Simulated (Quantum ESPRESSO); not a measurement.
# Grüneisen parameters and expansion of ZrB2 (P6/mmm), part 3 of 7

Which modes of ZrB2 drive its thermal expansion?

Quantum ESPRESSO 7.5; DFT PBEsol, scalar-relativistic, plane waves, GBRV ultrasoft pseudopotentials.

So far. Step 2 (A first coarse run): The start is under -3.8 GPa at this level and looks like a metal on this mesh. Step 3 (Finding the static equilibrium): After the last step pw.x solved the final cell once more on a basis chosen for it, which moves the energy without moving the atoms.

### Step 4. Ground state at this cell

A tight ground state at this cell gives the energy of this member; its pressure is the stress at this cutoff, which can carry an offset from the finite basis.

Contents of scf.in:

```
&control
   calculation = 'scf'
   prefix = 'x'
   outdir = './tmp'
   pseudo_dir = './pseudo'
   tprnfor = .true.
   tstress = .true.
/
&system
   ibrav = 0
   nat = 3
   ntyp = 2
   ecutwfc = 40.0
   ecutrho = 240.0
   occupations = 'smearing'
   smearing = 'mv'
   degauss = 0.02
/
&electrons
   conv_thr = 1.0d-12
   mixing_beta = 0.7
   electron_maxstep = 100
/
ATOMIC_SPECIES
 Zr     91.2240  Zr.upf
 B      10.8100  B.upf
CELL_PARAMETERS angstrom
     3.155594499    0.000000000    0.000000000
    -1.577797249    2.732825000    0.000000000
     0.000000000    0.000000000    3.505021408
ATOMIC_POSITIONS crystal
 Zr     0.000000000   0.000000000   0.000000000
 B      0.333333333   0.666666667   0.500000000
 B      0.666666667   0.333333333   0.500000000
K_POINTS automatic
 16 16 10 0 0 0
```

The run is started by

```console
> OMP_NUM_THREADS=1 mpirun -n 8 pw.x -nk 8 -in scf.in > scf.out
```

Output:

```text
[banner, memory and clock lines left out]
Program PWSCF v.7.5

     Message from routine setup:
     using ibrav=0 with symmetry is DISCOURAGED, use correct ibrav instead

     G-vector sticks info

     bravais-lattice index     =            0
     lattice parameter (alat)  =       5.9632  a.u.
     unit-cell volume          =     203.9766 (a.u.)^3
     number of atoms/cell      =            3
     number of atomic types    =            2
     number of electrons       =        18.00
     number of Kohn-Sham states=           13
     kinetic-energy cutoff     =      40.0000  Ry
     charge density cutoff     =     240.0000  Ry
     scf convergence threshold =      1.0E-12
     mixing beta               =       0.7000
     number of iterations used =            8  plain     mixing
     Exchange-correlation= SLA  PW   PSX  PSC
                           (   1   4  10   8   0   0   0)

     celldm(1)=   5.963209  celldm(2)=   0.000000  celldm(3)=   0.000000
     celldm(4)=   0.000000  celldm(5)=   0.000000  celldm(6)=   0.000000

     crystal axes: (cart. coord. in units of alat)
               a(1) = (   1.000000   0.000000   0.000000 )
               a(2) = (  -0.500000   0.866025   0.000000 )
               a(3) = (   0.000000   0.000000   1.110733 )

     reciprocal axes: (cart. coord. in units 2 pi/alat)
               b(1) = (  1.000000  0.577350 -0.000000 )
               b(2) = (  0.000000  1.154701  0.000000 )
               b(3) = (  0.000000 -0.000000  0.900307 )

     PseudoPot. # 1 for Zr read from file:
     ./pseudo/Zr.upf
     Pseudo is Ultrasoft + core correction, Zval = 12.0
     Using radial grid of  887 points,  6 beta functions with:
                l(1) =   0
                l(2) =   0
                l(3) =   1
                l(4) =   1
                l(5) =   2
                l(6) =   2
     Q(r) pseudized with  6 coefficients,  rinner =    1.200   1.200   1.200
                                                       1.200   1.200

     PseudoPot. # 2 for B  read from file:
     ./pseudo/B.upf
     Pseudo is Ultrasoft + core correction, Zval =  3.0
     Using radial grid of  781 points,  4 beta functions with:
                l(1) =   0
                l(2) =   0
                l(3) =   1
                l(4) =   1
     Q(r) pseudized with  8 coefficients,  rinner =    1.100   1.100   1.100

     atomic species   valence    mass     pseudopotential
     Zr               12.00    91.22400     Zr( 1.00)
     B                 3.00    10.81000     B ( 1.00)

     24 Sym. Ops., with inversion, found

   Cartesian axes

     site n.     atom                  positions (alat units)
         1        Zr     tau(   1) = (   0.0000000   0.0000000   0.0000000  )
         2        B      tau(   2) = (  -0.0000000   0.5773503   0.5553663  )
         3        B      tau(   3) = (   0.5000000   0.2886751   0.5553663  )

     number of k points=   180  Marzari-Vanderbilt smearing, width (Ry)=  0.0200

     Number of k-points >= 100: set verbosity='high' to print them.

     Dense  grid:    12735 G-vectors     FFT dimensions: (  30,  30,  36)

     Smooth grid:     6903 G-vectors     FFT dimensions: (  25,  25,  27)

     Check: negative core charge=   -0.000003

     Initial potential from superposition of free atoms

     starting charge      17.9975, renormalised to      18.0000

     negative rho (up, down):  5.736E-02 0.000E+00
     Starting wfcs are   21 randomized atomic wfcs

     per-process dynamical memory:    18.7 Mb

     Self-consistent Calculation

     iteration #  1     ecut=    40.00 Ry     beta= 0.70
     Davidson diagonalization with overlap
     ethr =  1.00E-02,  avg # of iterations =  2.0

     negative rho (up, down):  5.904E-02 0.000E+00

     total energy              =    -111.97021625 Ry
     estimated scf accuracy    <       0.25211823 Ry

     iteration #  2     ecut=    40.00 Ry     beta= 0.70
     Davidson diagonalization with overlap
     ethr =  1.40E-03,  avg # of iterations =  2.9

     negative rho (up, down):  5.948E-02 0.000E+00

     total energy              =    -112.03160427 Ry
     estimated scf accuracy    <       0.24012269 Ry

     iteration #  3     ecut=    40.00 Ry     beta= 0.70
     Davidson diagonalization with overlap
     ethr =  1.33E-03,  avg # of iterations =  2.0

     negative rho (up, down):  5.972E-02 0.000E+00

     total energy              =    -112.08430945 Ry
     estimated scf accuracy    <       0.00061811 Ry

     iteration #  4     ecut=    40.00 Ry     beta= 0.70
     Davidson diagonalization with overlap
     ethr =  3.43E-06,  avg # of iterations =  5.7

     negative rho (up, down):  5.985E-02 0.000E+00

     total energy              =    -112.08473081 Ry
     estimated scf accuracy    <       0.00026987 Ry

     iteration #  5     ecut=    40.00 Ry     beta= 0.70
     Davidson diagonalization with overlap
     ethr =  1.50E-06,  avg # of iterations =  2.2

     negative rho (up, down):  5.990E-02 0.000E+00

     total energy              =    -112.08479579 Ry
     estimated scf accuracy    <       0.00000221 Ry

     iteration #  6     ecut=    40.00 Ry     beta= 0.70
     Davidson diagonalization with overlap
     ethr =  1.23E-08,  avg # of iterations =  3.4

     negative rho (up, down):  5.991E-02 0.000E+00

     total energy              =    -112.08479627 Ry
     estimated scf accuracy    <       0.00000083 Ry

     iteration #  7     ecut=    40.00 Ry     beta= 0.70
     Davidson diagonalization with overlap
     ethr =  4.61E-09,  avg # of iterations =  2.0

     negative rho (up, down):  5.991E-02 0.000E+00

     total energy              =    -112.08479640 Ry
     estimated scf accuracy    <       0.00000002 Ry

     iteration #  8     ecut=    40.00 Ry     beta= 0.70
     Davidson diagonalization with overlap
     ethr =  9.25E-11,  avg # of iterations =  3.5

     negative rho (up, down):  5.991E-02 0.000E+00

     total energy              =    -112.08479641 Ry
     estimated scf accuracy    <          3.9E-09 Ry

     iteration #  9     ecut=    40.00 Ry     beta= 0.70
     Davidson diagonalization with overlap
     ethr =  2.18E-11,  avg # of iterations =  2.0

     negative rho (up, down):  5.991E-02 0.000E+00

     total energy              =    -112.08479641 Ry
     estimated scf accuracy    <          1.8E-10 Ry

     iteration # 10     ecut=    40.00 Ry     beta= 0.70
     Davidson diagonalization with overlap
     ethr =  9.97E-13,  avg # of iterations =  3.0

     negative rho (up, down):  5.991E-02 0.000E+00

     total energy              =    -112.08479641 Ry
     estimated scf accuracy    <          1.0E-12 Ry

     iteration # 11     ecut=    40.00 Ry     beta= 0.70
     Davidson diagonalization with overlap
     ethr =  1.00E-13,  avg # of iterations =  1.9

     negative rho (up, down):  5.991E-02 0.000E+00

     total energy              =    -112.08479641 Ry
     estimated scf accuracy    <          1.3E-12 Ry

     iteration # 12     ecut=    40.00 Ry     beta= 0.70
     Davidson diagonalization with overlap
     ethr =  1.00E-13,  avg # of iterations =  1.0

     negative rho (up, down):  5.991E-02 0.000E+00

     End of self-consistent calculation

     Number of k-points >= 100: set verbosity='high' to print the bands.

     the Fermi energy is    16.0761 ev

!    total energy              =    -112.08479641 Ry
     estimated scf accuracy    <          1.8E-14 Ry
     smearing contrib. (-TS)   =       0.00006728 Ry
     internal energy E=F+TS    =    -112.08486369 Ry

     The total energy is F=E-TS. E is the sum of the following terms:
     one-electron contribution =      -3.27071238 Ry
     hartree contribution      =      12.13498772 Ry
     xc contribution           =     -23.80515423 Ry
     ewald contribution        =     -97.14398479 Ry

     convergence has been achieved in  12 iterations

     negative rho (up, down):  5.991E-02 0.000E+00

     Forces acting on atoms (cartesian axes, Ry/au):

     atom    1 type  1   force =     0.00000000    0.00000000    0.00000000
     atom    2 type  2   force =     0.00000000    0.00000000    0.00000000
     atom    3 type  2   force =    -0.00000000   -0.00000000   -0.00000000

     Total force =     0.000000     Total SCF correction =     0.000000

     Computing stress (Cartesian axis) and pressure

     negative rho (up, down):  5.991E-02 0.000E+00
          total   stress  (Ry/bohr**3)                   (kbar)     P=       -0.08
  -0.00000011   0.00000000   0.00000000           -0.02        0.00        0.00
   0.00000000  -0.00000011  -0.00000000            0.00       -0.02       -0.00
   0.00000000   0.00000000  -0.00000141            0.00        0.00       -0.21

     XML data file, charge density, pseudopotentials, collected wavefunctions
```

Wall time 5.9 s (8 MPI ranks of Arm Neoverse V1, shared host); 46 s of CPU time.

Numbers from this step:

```
pressure : -0.008333 GPa
```

On a basis chosen for the relaxed cell the pressure is -0.0083 GPa, small enough for phonons.

[end of part 3 of 7]

[Logs are printed without paths, hosts, clocks, repeated set-up lines and the standing remarks that a program may print on its own settings, such as how far it seeks lower states.]

[Hosts, paths, dates, database ids (printed as entryN), source tags and the programs' standing remarks are cut or masked in the printed files.]

[A step with changed settings may run another functional than the one named; its input shows which.]

[Of the runs on displaced cells, only some may be shown.]
